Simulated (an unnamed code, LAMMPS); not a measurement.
**An extra electron or hole in glassy 61Al2O3-39P2O5 (mol %) (104 atoms)**

Aim: add and remove one electron in glassy 61Al2O3-39P2O5 (mol %) (104 atoms), with atoms held and relaxed, and read trapping energy and localisation.

Program: the unnamed code. Level of theory: Kohn-Sham DFT, PBE, PAW (set soft_1), plane waves. Results are calculated unless marked as measured.

## 1. Set-up

The cell holds 104 atoms: 22 Al, 14 P and 68 O. Its edges and angles: a = 10.789 Å, b = 10.789 Å, c = 10.789 Å, α = 90.0°, β = 90.0°, γ = 90.0°. 104 atoms (22 Al, 14 P, 68 O) placed at random at 2.66 g/cm³, melted at 4000 K for 10 ps at fixed volume with the Morse and Coulomb pair potential with partial charges (Pedone, Malavasi, Menziani, Cormack and Segre, J. Phys. Chem. B 110, 11780 (2006)). Quenched from 4000 K to 300 K at 50 K/ps and fixed volume, held 10 ps at zero pressure.

Limits known from the start: The quench rate of 50 K/ps far exceeds what a furnace or splat quench reaches, so expect more defects and frozen-in strain than in a real sample. The starting topology of bonds comes from the classical model, and needn't be the one that DFT or experiment would give. Sampling is at Γ alone, for a cell whose shortest periodic width is 11 Å.

## 2. Single point at the start

The forces at the start show how far the geometry lies from a minimum of this functional.

The input, input.yaml:

```yaml
crystal:
  lattice:
    - [10.78857, 0.0, 0.0]
    - [0.0, 10.78857, 0.0]
    - [0.0, 0.0, 10.78857]
  atoms:
    - { symbol: Al, position: [0.52386, 0.86563, 0.90522] }
    - { symbol: Al, position: [0.39853, 0.52389, 0.13675] }
    - { symbol: Al, position: [0.92822, 0.16323, 0.83814] }
    - { symbol: Al, position: [0.63259, 0.66209, 0.41824] }
    - { symbol: Al, position: [0.66793, 0.00281, 0.76927] }
    - { symbol: Al, position: [0.774, 0.38483, 0.96093] }
    - { symbol: Al, position: [0.51207, 0.03757, 0.17062] }
    - { symbol: Al, position: [0.55597, 0.7942, 0.61629] }
    - { symbol: Al, position: [0.04893, 0.43276, 0.8461] }
    - { symbol: Al, position: [0.31855, 0.17914, 0.55855] }
    - { symbol: Al, position: [0.35089, 0.71685, 0.29904] }
    - { symbol: Al, position: [0.69934, 0.3969, 0.26419] }
    - { symbol: Al, position: [0.54728, 0.49879, 0.63096] }
    - { symbol: Al, position: [0.28966, 0.77097, 0.98211] }
    - { symbol: Al, position: [0.83081, 0.98304, 0.01375] }
    - { symbol: Al, position: [0.72027, 0.23745, 0.63193] }
    - { symbol: Al, position: [0.03399, 0.60474, 0.64851] }
    - { symbol: Al, position: [0.93932, 0.49791, 0.13847] }
    - { symbol: Al, position: [0.12227, 0.22608, 0.3497] }
    - { symbol: Al, position: [0.11789, 0.056, 0.9971] }
    - { symbol: Al, position: [0.87584, 0.87152, 0.35531] }
    - { symbol: Al, position: [0.14384, 0.98913, 0.70272] }
    - { symbol: P, position: [0.89114, 0.86681, 0.65402] }
    - { symbol: P, position: [0.34158, 0.37047, 0.79095] }
    - { symbol: P, position: [0.05555, 0.64088, 0.36155] }
    - { symbol: P, position: [0.00071, 0.3037, 0.61054] }
    - { symbol: P, position: [0.24507, 0.99857, 0.24542] }
    - { symbol: P, position: [0.69436, 0.80643, 0.18234] }
    - { symbol: P, position: [0.18343, 0.34112, 0.08877] }
    - { symbol: P, position: [0.432, 0.39562, 0.37804] }
    - { symbol: P, position: [0.28345, 0.72265, 0.69869] }
    - { symbol: P, position: [0.57359, 0.04093, 0.47069] }
    - { symbol: P, position: [0.53966, 0.20288, 0.91928] }
    - { symbol: P, position: [0.62337, 0.60759, 0.99163] }
    - { symbol: P, position: [0.84974, 0.1608, 0.25339] }
    - { symbol: P, position: [0.99692, 0.70147, 0.94914] }
    - { symbol: O, position: [0.34528, 0.29618, 0.41709] }
    - { symbol: O, position: [0.39502, 0.89321, 0.98635] }
    - { symbol: O, position: [0.6853, 0.95103, 0.93082] }
    - { symbol: O, position: [0.34347, 0.67369, 0.11929] }
    - { symbol: O, position: [0.02055, 0.43027, 0.67207] }
    - { symbol: O, position: [0.53959, 0.51662, 0.06499] }
    - { symbol: O, position: [0.19792, 0.6192, 0.66431] }
    - { symbol: O, position: [0.37747, 0.49943, 0.29115] }
    - { symbol: O, position: [0.2877, 0.87086, 0.28585] }
    - { symbol: O, position: [0.93026, 0.81918, 0.91964] }
    - { symbol: O, position: [0.18898, 0.07865, 0.34696] }
    - { symbol: O, position: [0.9065, 0.34086, 0.89011] }
    - { symbol: O, position: [0.07464, 0.42384, 0.05274] }
    - { symbol: O, position: [0.80689, 0.87881, 0.1357] }
    - { symbol: O, position: [0.55868, 0.12242, 0.80742] }
    - { symbol: O, position: [0.58978, 0.06047, 0.33082] }
    - { symbol: O, position: [0.92949, 0.63226, 0.04754] }
    - { symbol: O, position: [0.42543, 0.28877, 0.8818] }
    - { symbol: O, position: [0.79177, 0.1228, 0.12672] }
    - { symbol: O, position: [0.49436, 0.70945, 0.34938] }
    - { symbol: O, position: [0.01487, 0.54133, 0.26668] }
    - { symbol: O, position: [0.19554, 0.6621, 0.35695] }
    - { symbol: O, position: [0.57972, 0.8859, 0.16221] }
    - { symbol: O, position: [0.97947, 0.96644, 0.68908] }
    - { symbol: O, position: [0.76345, 0.88266, 0.70034] }
    - { symbol: O, position: [0.12649, 0.74292, 0.98374] }
    - { symbol: O, position: [0.59292, 0.90631, 0.50582] }
    - { symbol: O, position: [0.31737, 0.71519, 0.83461] }
    - { symbol: O, position: [0.01026, 0.60384, 0.48889] }
    - { symbol: O, position: [0.85993, 0.04176, 0.32624] }
    - { symbol: O, position: [0.20715, 0.08668, 0.60708] }
    - { symbol: O, position: [0.44572, 0.08614, 0.50995] }
    - { symbol: O, position: [0.73028, 0.77976, 0.31609] }
    - { symbol: O, position: [0.98772, 0.75876, 0.32972] }
    - { symbol: O, position: [0.16708, 0.99686, 0.86534] }
    - { symbol: O, position: [0.4765, 0.46287, 0.48992] }
    - { symbol: O, position: [0.02351, 0.2151, 0.72028] }
    - { symbol: O, position: [0.7187, 0.53797, 0.91587] }
    - { symbol: O, position: [0.15407, 0.983, 0.13361] }
    - { symbol: O, position: [0.30142, 0.42049, 0.06912] }
    - { symbol: O, position: [0.52073, 0.13274, 0.04045] }
    - { symbol: O, position: [0.78286, 0.13343, 0.76287] }
    [... 20 atom lines left out ...]
    - { symbol: O, position: [0.56337, 0.7072, 0.91782] }
    - { symbol: O, position: [0.16936, 0.21569, 0.02454] }
    - { symbol: O, position: [0.64871, 0.28927, 0.94242] }
    - { symbol: O, position: [0.02571, 0.59438, 0.85365] }
    - { symbol: O, position: [0.87915, 0.87467, 0.5138] }
    - { symbol: O, position: [0.53678, 0.34784, 0.29625] }
kpoints:
  mp_grid: { grid: [1, 1, 1] }
hamiltonian:
  xc: pbe
  pseudopotentials: { kind: paw, paw: { folder: soft_1 } }
scf:
  occupations: { method: gaussian, width: 0.025 }
output:
  forces: true
```

The run is started by

```sh
$ dft run input.yaml --threads 4 --pin off --max-ram 8192MiB --backend cpu --events-out ev --progress --plain --runs-dir out
```

Numbers of over 12 decimals in the logs are rounded to 6 here.

The log of the run:

```text
[...]
Pseudopotentials: kind: paw
Pseudopotential: Al, paw, valence charge 3, recommended cutoff 420 eV (normal), soft_1/Al.paw
Pseudopotential: P, paw, valence charge 5, recommended cutoff 420 eV (normal), soft_1/P.paw
Pseudopotential: O, paw, valence charge 6, recommended cutoff 420 eV (normal), soft_1/O.paw
[... 5 lines on functional and potentials left out ...]
Crystal: 104 atoms, lattice volume = 1255.717 Å³
Basis set: ecut = 420 eV, 24573 PW (Γ), exchange–correlation on 150×150×150 points (8 copies of the dense FFT grid, shifted against one another)
Bands: 376, of which v1, the nominal top of the filled ones, is band 272 counted from 1 (271 counted from 0)
Symmetry: 1 space group operations
Space group: P1 (ITA 1), of the structure as read, at distance tolerance 1.1e-4 Å
k-points: 1
[... 7 lines on functional and potentials left out ...]
Initial density: superposition of atomic densities (chi_scale 0.1, normalization cell, long waves kept (reshape's long-wave potential 0.20 eV rms))
Initial wavefunctions: pseudopotential atomic-orbital guess
[...]
SCF iter   1: F=—  HF=-61142.015379 eV  |F-HF|=—  |Δ(HF+E_count)|=         —  Δρ=1.38e-1  dr2=2.24e2  ethr=3.10e-3  ⟨swp⟩=6.0  Hψ=1696  notcnv=0  defer=73
preconditioner: auto → Resta (q_TF=auto, 2.373 Å⁻¹)  ε∞=2.9  [insulator: Δε(μ)=5.548 eV  Ē_g=17.671 eV  σ=0.025 eV  W_gap=1.00  n_scr=256 (ndim 8)  ℏωp=24.4 eV  f_vac=0.039  D(μ)=0.00/eV (n_scr^D=0)  ε∞_Penn≈2.9]
SCF iter   2: F=—  HF=-61080.531241 eV  |F-HF|=—  |Δ(HF+E_count)|=    6.15e1  Δρ=4.57e-2  dr2=1.29e1  ethr=3.10e-3  ⟨swp⟩=5.0  Hψ=916  notcnv=0  defer=97
SCF iter   3: F=—  HF=-61078.747911 eV  |F-HF|=—  |Δ(HF+E_count)|=    1.78e0  Δρ=2.26e-2  dr2=4.21e0  ethr=2.38e-3  ⟨swp⟩=2.0  Hψ=370  notcnv=0  defer=36
automatic band count: iteration 3 solves 315 bands in place of 376: the levels show a gap, and the empty bands left out lie too high to hold charge; the band table lists the bands solved (type scf.n_extra_bands for more)
SCF iter   4: F=—  HF=-61078.565569 eV  |F-HF|=—  |Δ(HF+E_count)|=   1.82e-1  Δρ=5.60e-3  dr2=2.91e-1  ethr=7.73e-4  ⟨swp⟩=7.0  Hψ=507  notcnv=0  defer=36
SCF iter   5: F=—  HF=-61078.523540 eV  |F-HF|=—  |Δ(HF+E_count)|=   4.20e-2  Δρ=1.70e-3  dr2=2.93e-2  ethr=5.35e-5  ⟨swp⟩=3.0  Hψ=647  notcnv=0  defer=37
[...]
SCF iter  11: F=—  HF=-61078.549728 eV  |F-HF|=—  |Δ(HF+E_count)|=   1.56e-6  Δρ=3.53e-6  dr2=1.61e-7  ethr=2.74e-10  ⟨swp⟩=3.0  Hψ=597  notcnv=0  defer=37
SCF iter  12: F=-61078.549728 eV  HF=-61078.549728 eV  |F-HF|=2.33e-8  |Δ(HF+E_count)|=   2.05e-7  Δρ=2.37e-6  dr2=5.40e-8  ethr=1.84e-11  ⟨swp⟩=5.0  Hψ=1215  notcnv=0
SCF 1 converged in 12 iterations: F = -61078.549728 eV  dr2 = 5.40e-8
[...]
SCF converged after 12 iterations
Free energy (F): -61078.549728 eV
Harris-Foulkes:  -61078.549728 eV  (|F-HF|=2.33e-8)
Internal energy: -61078.549728 eV  (E = F + TS)
E sigma→0 (E₀):  -61078.549728 eV
Fermi energy:    6.128361 eV
--- Per-component energies (eV) ---
[...]
Σ components = -61078.549728   (vs F -61078.549728, Δ=0.00e0)
--- Forces (eV/Å), atoms counted from 1 ---
  atom   1  Al     1.48261960     0.39471227    -0.46194510
  atom   2  Al    -1.00833626     0.55719431    -0.46852761
  atom   3  Al    -2.42480453     1.98031083    -2.63970660
  atom   4  Al    -0.61428923    -1.96073627    -2.03252853
[...]
atom 104  O      1.64555244    -1.14948835    -1.03766478
  max |Σ_I F_I| component: 4.34e-5 eV/Å
```

Elapsed: 13 s, on 4 threads of Arm Neoverse V2, shared host; peak memory 1.6 GiB.

The r.m.s. force at the start is 1.3 eV/Å.

## 3. Relaxation

With the cell held, the atoms are moved downhill towards a nearby minimum.

The input, input.yaml:

```yaml
crystal:
  lattice:
    - [10.78857, 0.0, 0.0]
    - [0.0, 10.78857, 0.0]
    - [0.0, 0.0, 10.78857]
  atoms:
    [... the 104 atom lines of step 2 ...]
kpoints:
  mp_grid: { grid: [1, 1, 1] }
hamiltonian:
  xc: pbe
  pseudopotentials: { kind: paw, paw: { folder: soft_1 } }
scf:
  occupations: { method: gaussian, width: 0.025 }
output:
  forces: true
relax:
  f_tol: 0.05
  max_steps: 120
```

The log of the run:

```text
[...]
Crystal: 104 atoms, lattice volume = 1255.717 Å³
Basis set: ecut = 420 eV, 24573 PW (Γ), exchange–correlation on 150×150×150 points (8 copies of the dense FFT grid, shifted against one another)
Bands: 376, of which v1, the nominal top of the filled ones, is band 272 counted from 1 (271 counted from 0)
Symmetry: 1 space group operations
[...]
k-points: 1
[...]
SCF iter   1: F=—  HF=-61142.015380 eV  |F-HF|=—  |Δ(HF+E_count)|=         —  Δρ=1.38e-1  dr2=2.24e2  ethr=3.10e-3  ⟨swp⟩=6.0  Hψ=1696  notcnv=0  defer=73
[...]
SCF iter   8: F=—  HF=-61078.549649 eV  |F-HF|=—  |Δ(HF+E_count)|=   3.48e-4  Δρ=7.19e-5  dr2=6.43e-5  ethr=1.23e-7  ⟨swp⟩=3.0  Hψ=581  notcnv=0  defer=98
SCF iter   9: F=-61078.549717 eV  HF=-61078.549726 eV  |F-HF|=9.08e-6  |Δ(HF+E_count)|=   7.72e-5  Δρ=4.86e-5  dr2=2.20e-5  ethr=1.15e-8  ⟨swp⟩=5.0  Hψ=1135  notcnv=0
SCF 1 converged in 9 iterations: F = -61078.549717 eV  dr2 = 2.20e-5
[...]
relax step   1: F+E_penalty+E_count = -61078.54971665 eV  Δ(F+E_penalty+E_count) = +0.000e0 eV  max|allowed force component| = 3.592e0 eV/Å  Δτ_max = 0.0000 Å  (9 SCF iters, dr2 threshold 6.25e-5 eV, accepted)
[...]
relax step   2: F+E_penalty+E_count = -61082.67471710 eV  Δ(F+E_penalty+E_count) = -4.125e0 eV  max|allowed force component| = 2.430e0 eV/Å  Δτ_max = 0.1287 Å  (6 SCF iters, dr2 threshold 1.00e-4 eV, accepted)
[...]
relax step   3: F+E_penalty+E_count = -61086.19140065 eV  Δ(F+E_penalty+E_count) = -3.517e0 eV  max|allowed force component| = 9.680e-1 eV/Å  Δτ_max = 0.2000 Å  (7 SCF iters, dr2 threshold 1.00e-4 eV, accepted)
relax step   4: F+E_penalty+E_count = -61086.74826826 eV  Δ(F+E_penalty+E_count) = -5.569e-1 eV  max|allowed force component| = 4.458e-1 eV/Å  Δτ_max = 0.2000 Å  (6 SCF iters, dr2 threshold 1.00e-4 eV, accepted)
relax step   5: F+E_penalty+E_count = -61086.83526143 eV  Δ(F+E_penalty+E_count) = -8.699e-2 eV  max|allowed force component| = 1.877e-1 eV/Å  Δτ_max = 0.2000 Å  (7 SCF iters, dr2 threshold 3.15e-5 eV, accepted)
relax step   6: F+E_penalty+E_count = -61086.85041875 eV  Δ(F+E_penalty+E_count) = -1.516e-2 eV  max|allowed force component| = 1.138e-1 eV/Å  Δτ_max = 0.0309 Å  (6 SCF iters, dr2 threshold 6.24e-6 eV, accepted)
relax step   7: F+E_penalty+E_count = -61086.82005232 eV  Δ(F+E_penalty+E_count) = +3.037e-2 eV  max|allowed force component| = 1.704e-1 eV/Å  Δτ_max = 0.1925 Å  (10 SCF iters, rejected (line search))
relax step   8: F+E_penalty+E_count = -61086.85955633 eV  Δ(F+E_penalty+E_count) = -9.138e-3 eV  max|allowed force component| = 1.075e-1 eV/Å  Δτ_max = 0.0953 Å  (9 SCF iters, accepted)
relax step   9: F+E_penalty+E_count = -61086.86474623 eV  Δ(F+E_penalty+E_count) = -5.190e-3 eV  max|allowed force component| = 7.607e-2 eV/Å  Δτ_max = 0.1000 Å  (7 SCF iters, dr2 threshold 4.25e-6 eV, accepted)
relax step  10: F+E_penalty+E_count = -61086.87939487 eV  Δ(F+E_penalty+E_count) = -1.465e-2 eV  max|allowed force component| = 7.585e-2 eV/Å  Δτ_max = 0.1157 Å  (7 SCF iters, dr2 threshold 2.90e-6 eV, accepted)
relax step  11: F+E_penalty+E_count = -61086.87856273 eV  Δ(F+E_penalty+E_count) = +8.321e-4 eV  max|allowed force component| = 1.126e-1 eV/Å  Δτ_max = 0.0680 Å  (6 SCF iters, dr2 threshold 2.88e-6 eV, rejected (line search))
[...]
relax step  12: F+E_penalty+E_count = -61086.88486752 eV  Δ(F+E_penalty+E_count) = -5.473e-3 eV  max|allowed force component| = 3.345e-2 eV/Å  Δτ_max = 0.0340 Å  (8 SCF iters, accepted)
SCF converged after 8 iterations
Free energy (F): -61086.884868 eV
[...]
Internal energy: -61086.884868 eV  (E = F + TS)
E sigma→0 (E₀):  -61086.884868 eV
Fermi energy:    6.235522 eV
[...]
Σ components = -61086.884868   (vs F -61086.884868, Δ=0.00e0)
--- Forces (eV/Å), atoms counted from 1 ---
  atom   1  Al    -0.00148333     0.00638735    -0.01531192
  atom   2  Al     0.00206532     0.00229976     0.00968671
  atom   3  Al     0.00012716     0.00578710    -0.00191930
  atom   4  Al    -0.00016190    -0.00741289     0.00746930
[...]
atom 104  O     -0.00232300    -0.00314164     0.00162747
  max |Σ_I F_I| component: 4.21e-5 eV/Å
--- Relaxed structure (12 steps of the walk, 10 accepted, 0 SCFs on fresh bases) ---
  F+E_penalty+E_count = -61086.88486752 eV   max|allowed force component| = 3.345e-2 eV/Å
  atoms:
    - { symbol: Al, position: [0.548776, 0.871693, 0.925270] }
    - { symbol: Al, position: [0.385142, 0.528672, 0.131166] }
    - { symbol: Al, position: [0.915625, 0.177271, 0.818338] }
    - { symbol: Al, position: [0.592035, 0.615934, 0.415613] }
[...]
- { symbol: O, position: [0.538566, 0.329269, 0.299318] }
```

Elapsed: 1.8 min, on 4 threads; peak memory 1.6 GiB; 7 min of CPU time.

The relaxation converged after 12 steps, 8.34 eV below its start, with a largest force component of 0.033 eV/Å.

(Part 1 of 4 ends here.)

[Logs are printed without paths, hosts, clocks, repeated set-up lines and the standing remarks that a program may print on its own settings, such as how far it seeks lower states.]

[Hosts, paths, dates, database ids (printed as entryN), source tags and the programs' standing remarks are cut or masked in the printed files.]
